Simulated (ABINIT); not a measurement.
# TlBr (Pm-3m): G0W0 with ABINIT, start to end, part 3 of 3

How does a plane-wave GW calculation on TlBr (Pm-3m) run from the first input to the gap?

ABINIT 10.8.3; PBE and many-body steps on it, plane waves. Known limits of the many-body steps: not at the basis limit; no spin-orbit coupling; coarse k mesh.

So far. Step 4 (Empty states on the mesh, 4×4×4 mesh, 170 bands): On this mesh the gap is 1.862 eV. Step 5 (Screening, 4×4×4 mesh, 162 bands, screening to 163.3 eV): Local fields lower ε∞ by 14 %. On a Γ-centred mesh this coarse the value itself is usually too large, while a short band sum pulls it down.

## 6. Self-energy, 4×4×4 mesh, 162 bands, screening to 163.3 eV

The self-energy is evaluated for the states that the input lists, and the levels follow from it, in one-shot runs by the linearised quasiparticle equation.

This step: G0W0 on PBE, plane waves, norm-conserving pseudopotentials.

The input, run.abi:

```
acell 3*1.0 Angstrom
rprim 
  3.980000000000 0.000000000000 0.000000000000
  0.000000000000 3.980000000000 0.000000000000
  0.000000000000 0.000000000000 3.980000000000
ntypat 2
znucl 81 35
natom 2
typat 1 2
xred 
  0.000000000000 0.000000000000 0.000000000000
  0.500000000000 0.500000000000 0.500000000000
pp_dirpath "pseudos"
pseudos "Tl.upf, Br.upf"
ecut 34
ngkpt 4 4 4
nshiftk 1
shiftk 0 0 0
kptopt 1
chksymbreak 0
istwfk *1
occopt 1
irdwfk 1
optdriver 4
nband 162
gwcalctyp 0
ecutsigx 34
symsigma 1
nkptgw 2
kptgw 
  0.5000000000 0.0000000000 0.0000000000
  0.0000000000 0.0000000000 0.0000000000
bdgw 
  17 22
  17 21
ecuteps 6
irdscr 1
ppmodel 1
indata_prefix "in"
outdata_prefix "out"
tmpdata_prefix "tmp"
```

On the command line:

```sh
$ OMP_NUM_THREADS=1 mpirun -n 4 abinit run.abi > log
```

Numbers of over 12 decimals in the logs are rounded to 6 here.

The program printed:

```text
.Version 10.8.3 of ABINIT. v10.8.2 released Aug 2026.

 Symmetries : space group Pm -3 m (#221); Bravais cP (primitive cubic)
[... echo of the input left out ...]
== DATASET  1 ==================================================================
-   mpi_nproc: 4, omp_nthreads: 1 (-1 if OMP is not activated)

--- !DatasetInfo
iteration_state: {dtset: 1, }
dimensions: {natom: 2, nkpt: 10, mband: 162, nsppol: 1, nspinor: 1, nspden: 1, mpw: 4068, }
cutoff_energies: {ecut:  34.0, pawecutdg:  -1.0, }
electrons: {nelect:   3.80000000E+01, charge:   0.00000000E+00, occopt:   1.00000000E+00, tsmear:   1.00000000E-02, }

 SIGMA: Calculation of the GW corrections

 Based on a program developped by R.W. Godby, V. Olevano, G. Onida, and L. Reining.
 Incorporated in ABINIT by V. Olevano, G.-M. Rignanese, and M. Torrent.
.Using double precision arithmetic ; gwpc =  8

[... cell and pseudopotentials left out ...]
--------------------------------------------------------------------------------

 ==== K-mesh for the wavefunctions ====
 Number of points in the irreducible wedge :    10
[... list of points left out ...]
 Together with 48 symmetry operations and time-reversal symmetry
 yields    64 points in the full Brillouin Zone.

 ==== Q-mesh for screening function ====
 Number of points in the irreducible wedge :    10
[... list of points left out ...]
 Together with 48 symmetry operations and time-reversal symmetry
 yields    64 points in the full Brillouin Zone.

 vcoul_init : cutoff-mode = AUXILIARY_FUNCTION
 q-points for optical limit:   1
     1)      0.000010    0.000020    0.000030
 setmesh: FFT mesh size selected  =    40x   40x   40
          total number of points  =        64000

 Number of electrons calculated from density =   38.0000; Expected =   38.0000
 average of density, n =  0.089318
 r_s =    1.3878
 omega_plasma =   28.8287 [eV]

 === KS Band Gaps ===
  >>>> For spin  1
   Minimum direct gap =   1.8625 [eV], located at k-point      :   0.5000  0.0000  0.0000
   Fundamental gap    =   1.8625 [eV], Top of valence bands at :   0.5000  0.0000  0.0000
                                       Bottom of conduction at :   0.5000  0.0000  0.0000
 SIGMA fundamental parameters:
 PLASMON POLE MODEL  1
 number of plane-waves for SigmaX                 3959
 number of plane-waves for SigmaC and W            305
 number of plane-waves for wavefunctions          3959
 number of bands                                   162
 number of independent spin polarizations            1
 number of spinorial components                      1
 number of k-points in IBZ                          10
 number of q-points in IBZ                          10
 number of symmetry operations                      48
 number of k-points in BZ                           64
 number of q-points in BZ                           64
 number of frequencies for dSigma/dE                 9
 frequency step for dSigma/dE [eV]                0.25
 number of omega for Sigma on real axis              0
 max omega for Sigma on real axis  [eV]           0.00
 zcut for avoiding poles [eV]                     0.10

 EPSILON^-1 parameters (SCR file):
 dimension of the eps^-1 matrix on file            305
 dimension of the eps^-1 matrix used               305
 number of plane-waves for wavefunctions          3959
 number of bands                                   162
 number of q-points in IBZ                          10
 number of frequencies                               2
 number of real frequencies                          1
 number of imag frequencies                          1

 matrix elements of self-energy operator (all in [eV])

 Perturbative Calculation

--- !SelfEnergy_ee
iteration_state: {dtset: 1, }
kpoint     : [   0.500,    0.000,    0.000, ]
spin       : 1
KS_gap     :    1.862
QP_gap     :    3.449
Delta_QP_KS:    1.586
data: !SigmaeeData |
     Band     E0 <VxcDFT>   SigX SigC(E0)      Z dSigC/dE  Sig(E)    E-E0       E
       17   3.024 -14.779 -19.802   2.723   0.795  -0.258 -16.608  -1.829   1.195
       18   3.024 -14.779 -19.802   2.723   0.795  -0.258 -16.608  -1.829   1.195
       19   3.826 -14.940 -18.381   1.590   0.807  -0.239 -16.434  -1.495   2.331
       20   5.688  -9.447  -6.169  -3.169   0.832  -0.202  -9.356   0.091   5.780
       21   9.598 -10.016  -5.523  -3.868   0.825  -0.213  -9.501   0.515  10.113
       22   9.598 -10.016  -5.523  -3.868   0.825  -0.213  -9.501   0.515  10.113

--- !SelfEnergy_ee
iteration_state: {dtset: 1, }
kpoint     : [   0.000,    0.000,    0.000, ]
spin       : 1
KS_gap     :    8.321
QP_gap     :   10.335
Delta_QP_KS:    2.014
data: !SigmaeeData |
     Band     E0 <VxcDFT>   SigX SigC(E0)      Z dSigC/dE  Sig(E)    E-E0       E
       17   2.525 -13.885 -18.874   2.737   0.794  -0.260 -15.672  -1.787   0.738
       18   2.525 -13.885 -18.874   2.737   0.794  -0.260 -15.672  -1.787   0.738
       19   2.525 -13.885 -18.874   2.737   0.794  -0.260 -15.672  -1.787   0.738
       20  10.846  -8.544  -4.214  -4.056   0.829  -0.207  -8.317   0.227  11.072
       21  10.846  -8.544  -4.214  -4.056   0.829  -0.207  -8.317   0.227  11.072

== END DATASET(S) ==============================================================
================================================================================

 -outvars: echo values of variables after computation  --------
           etotal      0.0000000000E+00
            nband         162
             nkpt          10
          spgroup         221
 [... the other variables as echoed above ...]

 Calculation completed.
```

Run time: 29 s. Hardware: 4 MPI ranks of Intel Xeon Platinum 8375C at 2.90GHz (Ice Lake), shared host; peak memory 1.2 GiB.

This step gave:

* G0W0 gap on the points computed: 3.449 eV
* starting gap on the mesh: 1.862 eV
* k of the valence top: 0.5, 0, 0
* k of the conduction bottom: 0.5, 0, 0
* Z at the valence top: 0.807
* Z at the conduction bottom: 0.832
* least direct G0W0 gap on the computed points: 3.449 eV

The gap on the mesh goes from 1.86 eV to 3.45 eV, a correction of +1.59 eV.

Limits: finite bands, cutoff and mesh; no spin-orbit coupling; coarse k mesh. v1 is the top filled band, c1 the lowest empty one. Levels before and after the correction, in eV, zero at the valence-band top of each column:

```
           conduction bottom  valence top
Kohn-Sham               1.86         0.00
     G0W0               3.45         0.00
```

```
                     level  energy (eV)
Kohn-Sham  (0.5 0 0) v3-v2       -0.802
Kohn-Sham     (0.5 0 0) v1        0.000
Kohn-Sham     (0.5 0 0) c1        1.862
Kohn-Sham  (0.5 0 0) c2-c3        5.772
     G0W0  (0.5 0 0) v3-v2       -1.136
     G0W0     (0.5 0 0) v1        0.000
     G0W0     (0.5 0 0) c1        3.449
     G0W0  (0.5 0 0) c2-c3        7.782
```

## 7. Where the time went

Times are wall times on 4 MPI ranks of Intel Xeon Platinum 8375C at 2.90GHz (Ice Lake), shared host, good to a factor of about two.

```
                          step     time  share  memory (GiB)
                  ground state     22 s    8 %          0.34
bands along the symmetry lines     26 s   10 %          0.36
      empty states on the mesh  1.8 min   40 %           3.7
                     screening     85 s   32 %           1.2
                   self-energy     29 s   11 %           1.2
```

## 8. Outcome

```json
{"PBE gap": "1.86 eV, direct", "G0W0 gap on the mesh": "3.45 eV", "GW settings": "4×4×4 mesh, 162 bands, screening to 163.3 eV, Godby-Needs plasmon pole", "known limits": "not at the basis limit; no spin-orbit coupling; coarse k mesh"}
```

What this shows: G0W0 moves the gap on the mesh from 1.86 eV to 3.45 eV (+1.59 eV), with Z of 0.81 and 0.83 at the edges. Local fields lower the RPA ε∞ on this mesh from 7.55 to 6.52; a Γ-centred mesh this coarse tends to raise both, most where the direct gap is narrow, while a short band sum lowers them. Only 2 of the mesh's irreducible points were corrected, so a valley elsewhere could overtake. Bands and cutoff are finite, so the gap is not at the basis limit. The miss can reach some tenths of an eV and take either sign; the mesh is an error of its own. In the G0W0 run levels were corrected at 2 k points alone, so a gap called «on the mesh» is the least over those, and an edge elsewhere would be missed. The 4×4×4 mesh is coarse for this cell, which bears on the long-range parts of exchange and screening. Where an edge is built on 6p states of lead, bismuth or thallium, scalar-relativistic gaps usually stand too wide, by a few tenths to over one eV. The many-body steps are scalar-relativistic: spin-orbit coupling is not in them.

[Paths, hosts, dates, memory and timing lines, banners, echoed tables and standing remarks are left out of the program output.]

[Logs are printed without paths, hosts, clocks, repeated set-up lines and the standing remarks that a program may print on its own settings, such as how far it seeks lower states.]

[Runs of the session that timed out or met a known fault of the program may be left out.]

[Hosts, paths, dates, database ids (printed as entryN), source tags and the programs' standing remarks are cut or masked in the printed files.]

[G0W0 gaps are taken among the corrected bands and points alone; a level outside them can change the order at an edge.]

[Where the unnamed code stands beside ABINIT at settings called matched, ABINIT's density can come from a denser mesh and the files from another edition; pairs whose starting gaps differed by over 0.03 eV were left out, so agreement reads better than it is.]
